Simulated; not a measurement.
# TiPt (Pm-3m): a soft mode frozen in

Wanted: the energy along a soft mode of TiPt (Pm-3m) and the structure at the end.

Program: an electronic-structure code. Level of theory: DFT PBEsol, scalar-relativistic, plane waves, PAW; PAW set soft_1. Results are calculated unless marked as measured.

### Step 1. Starting point

The structure is cubic, space group Pm-3m (No. 221). The conventional cell has a = 3.140 Å, b = 3.140 Å, c = 3.140 Å, α = 90.00°, β = 90.00°, γ = 90.00°. Ti has 8 Pt at 2.72 Å nearest. Nearest to Pt lie 8 Ti at 2.72 Å. Farther neighbours are not listed.

### Step 2. Response at finite wavevector

The cell comes from relaxations at this level that are not shown. Stability and thermal properties need the whole zone. Linear response on a 4×4×4 q mesh gives force constants as far as a supercell of that size would.

input.yaml reads:

```yaml
crystal:
  lattice:
    - [3.1398317154, 0.0, 0.0]
    - [0.0, 3.1398317154, 0.0]
    - [0.0, 0.0, 3.1398317154]
  atoms:
    - { symbol: Ti, position: [0.5, 0.5, 0.5] }
    - { symbol: Pt, position: [0.0, 0.0, 0.0] }
kpoints:
  mp_grid: { grid: [16, 16, 16] }
hamiltonian:
  xc: pbesol
  pseudopotentials: { kind: paw, paw: { folder: soft_1 }, xc_functional: pbe }
scf:
  occupations: { method: methfessel_paxton, width: 0.2 }
output:
  eigenvalues: true
phonons:
  method: dfpt
  qmesh: [4, 4, 4]
  temperatures: { t_max: 1000, t_step: 50 }
  qpath:
    path:
      - [[0.0, 0.0, 0.0], [0.0, 0.5, 0.0], [0.5, 0.5, 0.0], [0.0, 0.0, 0.0], [0.5, 0.5, 0.5], [0.0, 0.5, 0.0]]
      - [[0.5, 0.5, 0.5], [0.5, 0.5, 0.0]]
    npoints: 10
```

Launch:

```console
dft run input.yaml --threads 4 --pin off --max-ram 10240MiB --backend cpu --events-out ev --progress --plain --runs-dir out
```

Numbers of over 12 decimals in the logs are rounded to 6 here.

Log:

```text
Engine: dft, aarch64-unknown-linux-gnu
Pseudopotentials: kind: paw
Pseudopotential: Ti, paw, valence charge 12, recommended cutoff 420 eV (normal), soft_1/Ti.paw
Pseudopotential: Pt, paw, valence charge 18, recommended cutoff 420 eV (normal), soft_1/Pt.paw
Functional definition: PBEsol
  exchange = pbesol_x
  correlation = pbesol_c
Crystal: 2 atoms, lattice volume = 30.954 Å³
Basis set: ecut = 420 eV, 619 PW (Γ), exchange–correlation on 48×48×48 points (8 copies of the dense FFT grid, shifted against one another)
Bands: 19, of which v1, the nominal top of the filled ones, is band 15 counted from 1 (14 counted from 0)
Symmetry: 48 space group operations
k-points: 165 of 4096
Non-local potential: Ti, projectors of the file, l = 0: 3, l = 1: 2, l = 2: 3, l = 3: 1
Non-local potential: Pt, projectors of the file, l = 0: 3, l = 1: 2, l = 2: 2, l = 3: 1
PAW form: soft (Blöchl's): semilocal exchange-correlation on the pseudo side does not see the compensation charge
PAW frozen core: Ti, regenerated for the run's functional, and the local potential with it (the file was generated under x = pbe(κ = 0.804, μ = 0.219515), c = pbe(β = 0.066725))
PAW frozen core: Pt, regenerated for the run's functional, and the local potential with it (the file was generated under x = pbe(κ = 0.804, μ = 0.219515), c = pbe(β = 0.066725))
PAW one-centre angular grid: Ti, 590 points (default); XC on 64 Gauss nodes
PAW one-centre angular grid: Pt, 590 points (default); XC on 64 Gauss nodes
Initial density: superposition of atomic densities (chi_scale 0.1, normalization cell, long waves kept (reshape's long-wave potential 0.00 eV rms))
Initial wavefunctions: pseudopotential atomic-orbital guess
Functional: x = pbesol(κ = 0.804, μ = 0.123457), c = pbesol(β = 0.046)
SCF iter   1: F=—  HF=-14866.650300 eV  |F-HF|=—  |Δ(HF+E_count)|=         —  Δρ=3.51e-1  dr2=6.68e1  ethr=3.10e-3  ⟨swp⟩=4.5  Hψ=25430  notcnv=0
automatic band count: the SCF goes on with 23 bands, as 19 were too few: they end inside the smearing window of the response
preconditioner: auto → none  [metal: Δε(μ)=0.003 eV  Ē_g=8.199 eV  σ=0.200 eV  W_gap=0.01  n_scr=6 (ndim 8)  ℏωp=25.0 eV  f_vac=0.000  D(μ)=3.45/eV (n_scr^D=56)  sad-step TF]
SCF iter   2: F=—  HF=-14863.866012 eV  |F-HF|=—  |Δ(HF+E_count)|=    2.78e0  S|Δr|=    0.00e0  Δρ=2.72e-1  dr2=4.10e1  ethr=3.10e-3  ⟨swp⟩=2.3  Hψ=7362  notcnv=0  defer=214
SCF iter   3: F=—  HF=-14860.885775 eV  |F-HF|=—  |Δ(HF+E_count)|=    2.98e0  S|Δr|=    0.00e0  Δρ=3.55e-2  dr2=1.83e-1  ethr=3.10e-3  ⟨swp⟩=2.7  Hψ=6474  notcnv=0  defer=211
SCF iter   4: F=—  HF=-14860.860418 eV  |F-HF|=—  |Δ(HF+E_count)|=   2.54e-2  S|Δr|=    0.00e0  Δρ=8.41e-3  dr2=3.04e-2  ethr=6.10e-4  ⟨swp⟩=2.0  Hψ=5717  notcnv=0  defer=196
SCF iter   5: F=—  HF=-14860.857008 eV  |F-HF|=—  |Δ(HF+E_count)|=   3.41e-3  S|Δr|=    0.00e0  Δρ=3.53e-3  dr2=5.72e-3  ethr=1.01e-4  ⟨swp⟩=1.2  Hψ=3601  notcnv=0  defer=196
SCF iter   6: F=—  HF=-14860.856373 eV  |F-HF|=—  |Δ(HF+E_count)|=   6.34e-4  S|Δr|=    0.00e0  Δρ=1.21e-3  dr2=7.42e-4  ethr=1.91e-5  ⟨swp⟩=1.0  Hψ=3563  notcnv=0  defer=196
SCF iter   7: F=—  HF=-14860.856283 eV  |F-HF|=—  |Δ(HF+E_count)|=   9.06e-5  S|Δr|=    0.00e0  Δρ=2.42e-4  dr2=2.70e-5  ethr=2.47e-6  ⟨swp⟩=1.3  Hψ=3614  notcnv=0  defer=196
SCF iter   8: F=—  HF=-14860.856282 eV  |F-HF|=—  |Δ(HF+E_count)|=   5.75e-7  S|Δr|=    0.00e0  Δρ=3.81e-5  dr2=7.88e-7  ethr=8.99e-8  ⟨swp⟩=1.3  Hψ=3719  notcnv=0  defer=196
SCF iter   9: F=—  HF=-14860.856283 eV  |F-HF|=—  |Δ(HF+E_count)|=   5.06e-7  S|Δr|=    0.00e0  Δρ=2.06e-6  dr2=1.91e-9  ethr=2.63e-9  ⟨swp⟩=1.6  Hψ=3776  notcnv=0  defer=196
SCF iter  10: F=—  HF=-14860.856283 eV  |F-HF|=—  |Δ(HF+E_count)|=  8.29e-10  S|Δr|=    0.00e0  Δρ=4.47e-7  dr2=8.86e-11  ethr=6.38e-12  ⟨swp⟩=2.0  Hψ=4855  notcnv=0  defer=196
SCF iter  11: F=-14860.856283 eV  HF=-14860.856283 eV  |F-HF|=5.46e-12  |Δ(HF+E_count)|=  1.46e-11  S|Δr|=    0.00e0  Δρ=5.88e-8  dr2=1.48e-12  ethr=1.00e-12  ⟨swp⟩=10.0  Hψ=16658  notcnv=0
SCF 1 converged in 11 iterations: F = -14860.856283 eV  dr2 = 1.48e-12
  greatest PAW one-centre occupation: 1.000 electrons in one spin orbital (limit 2), on the Pt atom at site 1 (counted from 0), in its partial waves of l = 0
Initial density: read from a saved state, or passed on in memory by an earlier SCF of this step, an earlier step, the calling program or the single point that the run made first
iter 1 solved again at ethr=6.15e-9 eV; its pass at ethr=3.10e-3 eV (dr2=1.84e-6 eV) is discarded
SCF iter   1: F=—  HF=-14860.856283 eV  |F-HF|=—  |Δ(HF+E_count)|=         —  Δρ=4.56e-7  dr2=1.06e-10  ethr=6.15e-9  ⟨swp⟩=3.6  Hψ=22606  notcnv=0
preconditioner: auto → none  [metal: Δε(μ)=0.015 eV  Ē_g=5.116 eV  σ=0.200 eV  W_gap=0.06  n_scr=6 (ndim 8)  ℏωp=25.0 eV  f_vac=0.000  D(μ)=2.86/eV (n_scr^D=32)]
SCF iter   2: F=—  HF=-14860.856283 eV  |F-HF|=—  |Δ(HF+E_count)|=   4.86e-8  S|Δr|=    0.00e0  Δρ=2.69e-7  dr2=3.58e-11  ethr=1.00e-12  ⟨swp⟩=2.3  Hψ=5727  notcnv=0
SCF iter   3: F=—  HF=-14860.856283 eV  |F-HF|=—  |Δ(HF+E_count)|=  1.09e-11  S|Δr|=    0.00e0  Δρ=1.42e-7  dr2=1.03e-11  ethr=1.00e-12  ⟨swp⟩=1.0  Hψ=3135  notcnv=0
SCF iter   4: F=-14860.856283 eV  HF=-14860.856283 eV  |F-HF|=7.28e-12  |Δ(HF+E_count)|=  3.64e-12  S|Δr|=    0.00e0  Δρ=1.01e-7  dr2=5.34e-12  ethr=1.00e-12  ⟨swp⟩=1.1  Hψ=3842  notcnv=0
SCF 2 converged in 4 iterations: F = -14860.856283 eV  dr2 = 5.34e-12
phonons: the bands overlap, so this run is a metal and interpolates without the dipole-dipole term. If the crystal is really an insulator or semiconductor, its LO-TO splitting is missing
NSCF: frozen V_eff on 165 k-points
WARN: eigensolver did not converge in 7 slots of this pass, the one above among them; of largest residual over every band (k=45): 1 band(s) unlocked (lowest unlocked band 22, counted from 0; max residual 1.44e-4 eV among the unlocked bands, 1.44e-4 eV over every band); of lowest unlocked band (k=1): band 22
NSCF: frozen V_eff on 405 k-points
DFPT response loops at q = (0, 0, 0) (fractional): preconditioner auto → Kerker (q_TF=auto, 2.714 Å⁻¹) (partly filled bands, converged f_vac=0.000); β = 1.00, the filter's whole step (`scf.mixing.beta` (0.50) is not read by the response loops under this deck's `scf.mixing.preconditioner`; to damp them name `kerker` or `kerker_dos`, under which they read `scf.mixing.beta`, and type it under 1.00, their step now; both keys bind the ground state too); Broyden in place of MSR1
NSCF: frozen V_eff on 2592 k-points
DFPT response loops at q = (0, 0, 0.25) (fractional): mixed as the last ones told, above
NSCF: frozen V_eff on 1458 k-points
DFPT response loops at q = (0, 0, -0.5) (fractional): mixed as the last ones told, above
NSCF: frozen V_eff on 4608 k-points
DFPT response loops at q = (0, 0.25, 0.25) (fractional): mixed as the last ones told, above
NSCF: frozen V_eff on 2592 k-points
DFPT response loops at q = (0, 0.25, -0.5) (fractional): mixed as the last ones told, above
NSCF: frozen V_eff on 1458 k-points
DFPT response loops at q = (0, -0.5, -0.5) (fractional): mixed as the last ones told, above
NSCF: frozen V_eff on 4352 k-points
DFPT response loops at q = (0.25, 0.25, 0.25) (fractional): mixed as the last ones told, above
NSCF: frozen V_eff on 4608 k-points
DFPT response loops at q = (0.25, 0.25, -0.5) (fractional): mixed as the last ones told, above
NSCF: frozen V_eff on 2592 k-points
DFPT response loops at q = (0.25, -0.5, -0.5) (fractional): mixed as the last ones told, above
NSCF: frozen V_eff on 810 k-points
DFPT response loops at q = (-0.5, -0.5, -0.5) (fractional): mixed as the last ones told, above
SCF converged after 11 iterations
Stability not checked: this state was not tested for a lower state beside it, because cold or Methfessel-Paxton smearing, or corrected tetrahedra, fill the levels in a way that the test cannot read (fill_not_monotonic; see scf.lower_state_search)
Free energy (F): -14860.856283 eV
Harris-Foulkes:  -14860.856283 eV  (|F-HF|=5.46e-12)
Internal energy: -14860.856786 eV  (E = F + TS)
E sigma→0 (E₀):  -14860.856408 eV
Entropy (-TS):   0.000503 eV (0.252 meV/atom)
Fermi energy:    19.307281 eV
--- Per-component energies (eV) ---
  E_band       = -307.282002
  E_kinetic    = 877.951078
  E_local      = -2373.251805  (includes V_loc(G=0)·N_el)
  E_nonlocal   = 268.044705
  E_hartree    = 915.798376
  E_xc         = -347.510174
  E_vxc        = -417.529479  (∫ρ·V_xc dr)
  E_paw        = -10363.065210  (= ΣΔE_a)
  E_vpaw       = -494.094161  (= ΣTr[D̂ρ^β])
  E_aug_tail   = 0.000952  (compensation charges beyond the density's cutoff)
  E_ewald      = -3839.251124
  E_core_change = 0.426416  (= ΣΔE_core)
  E_smearing   = 0.000503  (= −TS)
  E_closure    = 0.000000  (closes the sum)
  Σ components = -14860.856283   (vs F -14860.856283, Δ=0.00e0)
--- Band table (eV; the first three rows and the last of 165) ---
  k-point 0: bands = [... 11 lower, 16.1701, 16.1701, 16.1701, 19.9600, 19.9600, 21.6631, 21.6631, 21.6631, ... 4 higher]
  k-point 1: bands = [... 11 lower, 16.1529, 16.1529, 16.1893, 19.8997, 19.9804, 21.5261, 21.5261, 21.6301, ... 4 higher]
  k-point 2: bands = [... 11 lower, 16.1045, 16.1045, 16.2453, 19.7257, 20.0330, 21.1813, 21.1813, 21.5350, ... 4 higher]
  k-point 164: bands = [... 11 lower, 17.1977, 17.1977, 17.1977, 17.8454, 17.8454, 21.6340, 21.6340, 23.4081, ... 4 higher]
--- Phonons (Γ-DFPT): 2 representative perturbations + reference (Σ response iterations 6) ---
  ASR residual: 6.612e-5 → 0.000e0 eV/Å²; symmetrization residual: 7.091e-6 eV/Å²
  ASR residual per site (eV/Å²): 2.05e-6 6.61e-5
  Γ frequencies (cm⁻¹): 0.00 0.00 0.00 148.93 148.93 148.93
--- Phonons (arbitrary-q DFPT): 10 irreducible q on the 4×4×4 mesh ---
  q = [0.0000, 0.0000, 0.0000] (star 1, of the zone-centre solve; hermiticity 4.52e-6, symmetrization 3.39e-12): -0.00 -0.00 0.00 148.93 148.93 148.93
  q = [0.0000, 0.0000, 0.2500] (star 6, 4 solved perturbations in 4032 linear systems a pass and spin channel, the states on 1296 of 4096 k-point pairs; hermiticity 1.93e-6, symmetrization 2.04e-12): 33.97 33.97 46.07 165.97 165.97 186.71
  q = [0.0000, 0.0000, -0.5000] (star 3, 4 solved perturbations in 2268 linear systems a pass and spin channel, the states on 729 of 4096 k-point pairs; hermiticity 9.51e-14, symmetrization 1.89e-13): 40.58 40.58 42.71 179.72 179.72 244.62
  q = [0.0000, 0.2500, 0.2500] (star 12, 4 solved perturbations in 7056 linear systems a pass and spin channel, the states on 2304 of 4096 k-point pairs; hermiticity 1.96e-6, symmetrization 2.35e-13): -79.15 -65.61 -1.67 157.15 177.64 196.83
  q = [0.0000, 0.2500, -0.5000] (star 12, 6 solved perturbations on 1296 of 4096 k-point pairs; hermiticity 1.31e-6, symmetrization 4.32e-14): -84.57 -76.58 -35.73 173.55 202.85 244.56
  q = [0.0000, -0.5000, -0.5000] (star 3, 4 solved perturbations in 2268 linear systems a pass and spin channel, the states on 729 of 4096 k-point pairs; hermiticity 1.61e-6, symmetrization 2.48e-13): -108.83 -108.83 -76.16 160.05 232.98 232.98
  q = [0.2500, 0.2500, 0.2500] (star 8, 2 solved perturbations on 2176 of 4096 k-point pairs; hermiticity 1.43e-6, symmetrization 4.10e-13): -102.95 -58.72 -58.72 180.46 180.46 188.68
  q = [0.2500, 0.2500, -0.5000] (star 12, 4 solved perturbations in 7056 linear systems a pass and spin channel, the states on 2304 of 4096 k-point pairs; hermiticity 1.56e-6, symmetrization 1.00e-12): -95.97 -83.55 -54.08 174.89 192.73 236.60
  q = [0.2500, -0.5000, -0.5000] (star 6, 4 solved perturbations in 4032 linear systems a pass and spin channel, the states on 1296 of 4096 k-point pairs; hermiticity 1.80e-6, symmetrization 2.72e-13): -81.16 -81.16 -65.22 173.10 231.80 231.80
  q = [-0.5000, -0.5000, -0.5000] (star 1, 2 solved perturbations on 405 of 4096 k-point pairs; hermiticity 1.23e-13, symmetrization 2.81e-12): -45.40 -45.40 -45.40 221.45 221.45 221.45
  sum rule: each row above includes the acoustic sum rule's correction from the zone centre's row sums; it moved no ω² by more than (0.30 cm⁻¹)²
  mesh force constants: q→R imaginary residual 5.11e-18; ASR residual 6.612e-5 → 0.000e0 eV/Å²; symmetrization residual 3.553e-15 eV/Å²
  interpolated dispersion: 62 rows × 6 modes
  density of states and harmonic sums: on the 20×20×20 q-mesh, interpolated from the force constants of a 4×4×4 supercell (no non-analytic term)
  largest difference from the sums on the solved wave vectors: F 5.13e-3 eV, S 9.23e-6 and C_V 2.41e-6 eV/K
  zero-point energy: 0.036765 eV/cell   skipped modes (ω ≤ 0): 714, of them read as no rigid motion or as one in doubt: 711 (2.606e0 modes/cell left out, lowest -108.83 cm⁻¹)   left out of the sums: 4.34e-1 of the cell's modes: C_V's classical limit lies that fraction below 3 k_B per atom; for a crystal, a wire or a layer, F and S can be off by more, and a phonons.interpolated_qmesh denser along its periods is the remedy for the sampling
```

Wall time 9 min (4 threads of Arm Neoverse V2, shared host); peak memory 3.7 GiB; 35 min of CPU time.

The column dr2 measures how far the density is from self-consistency, as an energy; F and HF (Harris–Foulkes) agree once it is small.

This step gave:

| Item | Value |
| --- | --- |
| volume per atom | 15.48 Å³ |
| gap on the k-mesh | 0 eV |
| sum-rule residual before enforcement | 6.61e-5 eV/Å² |
| lowest frequency on the path | -108.8 cm⁻¹ |
| point group | m-3m |
| highest frequency on the path or at a solved wavevector | 246.2 cm⁻¹ |
| highest optical mode at the zone centre (no LO-TO term) | 148.9 cm⁻¹ |
| lowest optical zone-centre mode | 148.9 cm⁻¹ |
| lowest mode on the q mesh (acoustic modes at Γ apart) | -108.8 cm⁻¹ |

Frequencies (cm⁻¹) solved at each irreducible wavevector; negative means imaginary. Frequencies by wavevector, by row:

```tsv
q in reciprocal lattice units	star	mode 1	mode 2	mode 3	mode 4	mode 5	mode 6
0 0 0	1	0	0	0	148.9	148.9	148.9
0 0 0.25	6	34	34	46.1	166	166	186.7
0 0 -0.5	3	40.6	40.6	42.7	179.7	179.7	244.6
0 0.25 0.25	12	-79.2	-65.6	-1.7	157.2	177.6	196.8
0 0.25 -0.5	12	-84.6	-76.6	-35.7	173.6	202.8	244.6
0 -0.5 -0.5	3	-108.8	-108.8	-76.2	160.1	233	233
0.25 0.25 0.25	8	-103	-58.7	-58.7	180.5	180.5	188.7
0.25 0.25 -0.5	12	-96	-83.5	-54.1	174.9	192.7	236.6
0.25 -0.5 -0.5	6	-81.2	-81.2	-65.2	173.1	231.8	231.8
-0.5 -0.5 -0.5	1	-45.4	-45.4	-45.4	221.4	221.4	221.4
```

Interpolated from a 4×4×4 q mesh. Phonon branches along the path, in cm⁻¹:

```tsv
point	branch 1	branch 2	branch 3	branch 4	branch 5	branch 6
Γ	0	0	0	149	149	149
halfway	34	34	46	166	166	187
X	41	41	43	180	180	245
halfway	-85	-77	-36	174	203	245
M	-109	-109	-76	160	233	233
halfway	-79	-66	-2	157	178	197
Γ	0	0	0	149	149	149
halfway	-103	-59	-59	180	180	189
R	-45	-45	-45	222	222	222
halfway	-96	-84	-54	175	193	237
X	41	41	43	180	180	245
jump to R	-45	-45	-45	222	222	222
halfway	-81	-81	-65	173	232	232
M	-109	-109	-76	160	233	233
```

The phonon branches as a text plot (rows in cm⁻¹):

```
    239 |      ***********                         *******   ****
    224 |     *      ** ***                 *******       ***
    209 |    *      *     ***              **    **
    194 |         **       ***          ****      ****     *
    180 |   * ******         **        **          *******  **
    165 |  ***      ********* **     ***                      ***
    150 |***                 ********
    135 |
    120 |
    106 |
     91 |
     76 |
     61 |
     47 |  *******             **  **                    *
     32 | *****  **           ** *                      *
     17 |**                     **                     *
      2 |                    *    *
    -13 |          *             * *
    -27 |                  ** *     ***               **
    -42 |         *             *    **      ****    * *  *
    -57 |         ****   **    *       *******  ***** *    **
    -72 |          *  ***    **             *     *  **     *****
    -87 |           *     ***          *   *       ***       *
   -101 |           *******             ***         *         ***
         Γ      X      M          Γ            R        X|R     M
```

Symmetry leaves 10 wavevectors to solve. The lowest mode among them, the acoustic zeros apart, lies at q = (0, -0.5, -0.5) and is imaginary, 108.8i cm⁻¹, so the energy falls along it.

### Step 3. The mode frozen in, largest atomic shift 0 Å

The mode followed lies at q = (0, -0.5, -0.5) with frequency 108.8i cm⁻¹ and is 2-fold degenerate, the softest among the wavevectors solved. At small amplitude the distorted cell has space group no. 51 by a symmetry search on the positions. The undistorted cell that holds it gives the zero of energy on the same k mesh.

System of this step: TiPt. The structure is cubic, space group Pm-3m (No. 221). The conventional cell has a = 3.140 Å, b = 3.140 Å, c = 3.140 Å, α = 90.00°, β = 90.00°, γ = 90.00°. Nearest to Ti lie 8 Pt at 2.72 Å. Nearest to Pt lie 8 Ti at 2.72 Å. Farther neighbours are not listed.

input.yaml, the sections that differ from step 2:

```yaml
crystal:
  lattice:
    - [-3.1398317154, 0.0, 0.0]
    - [0.0, -3.1398317154, -3.1398317154]
    - [0.0, -3.1398317154, 3.1398317154]
  atoms:
    - { symbol: Ti, position: [0.5, 0.0, 0.5] }
    - { symbol: Ti, position: [0.5, 0.5, 0.0] }
    - { symbol: Pt, position: [0.0, 0.5, 0.5] }
    - { symbol: Pt, position: [0.0, 1.0, 1.0] }
kpoints:
  mp_grid: { grid: [14, 10, 10] }
output:
  forces: true
  stress: true
  eigenvalues: true
# hamiltonian, scf: as in step 2
# phonons: removed
```

Log:

```text
[...]
Crystal: 4 atoms, lattice volume = 61.908 Å³
Basis set: ecut = 420 eV, 1243 PW (Γ), exchange–correlation on 48×60×60 points (8 copies of the dense FFT grid, shifted against one another)
Bands: 36, of which v1, the nominal top of the filled ones, is band 30 counted from 1 (29 counted from 0)
Symmetry: 32 space group operations
[...]
k-points: 168 of 1400
[...]
k-point 0: bands = [... 26 lower, 17.7757, 18.4185, 19.3001, 19.3001, 19.9602, 19.9612, 20.3798, 21.5668, ... 8 higher]
  k-point 1: bands = [... 26 lower, 17.4339, 18.0654, 19.3194, 19.5289, 19.9108, 19.9621, 20.3118, 21.4504, ... 8 higher]
  k-point 2: bands = [... 26 lower, 16.7690, 17.2851, 19.2934, 19.7876, 19.8335, 19.9659, 20.1282, 20.9574, ... 8 higher]
  k-point 167: bands = [... 26 lower, 18.4190, 18.4190, 19.2978, 19.2978, 19.3010, 19.3010, 20.3795, 20.3795, ... 8 higher]
[key lines of the parts left out:]
SCF converged after 9 iterations
Free energy (F): -29721.715675 eV
Fermi energy:    19.311172 eV
P = ⅓ Tr σ = -0.0354 GPa (-0.354 kbar)
```

Elapsed: 5.8 s, on 4 threads; peak memory 0.59 GiB; 22 s of CPU time.

Numbers from this step:

| Item | Value |
| --- | --- |
| pressure | -0.03539 GPa |
| energy from the undistorted cell | 0 meV/atom |

The run ends at a pressure of -0.04 GPa.

(Continued in part 2 of 3.)

[Logs are printed without paths, hosts, clocks, repeated set-up lines and the standing remarks that a program may print on its own settings, such as how far it seeks lower states.]

[Hosts, paths, dates, database ids (printed as entryN), source tags and the programs' standing remarks are cut or masked in the printed files.]
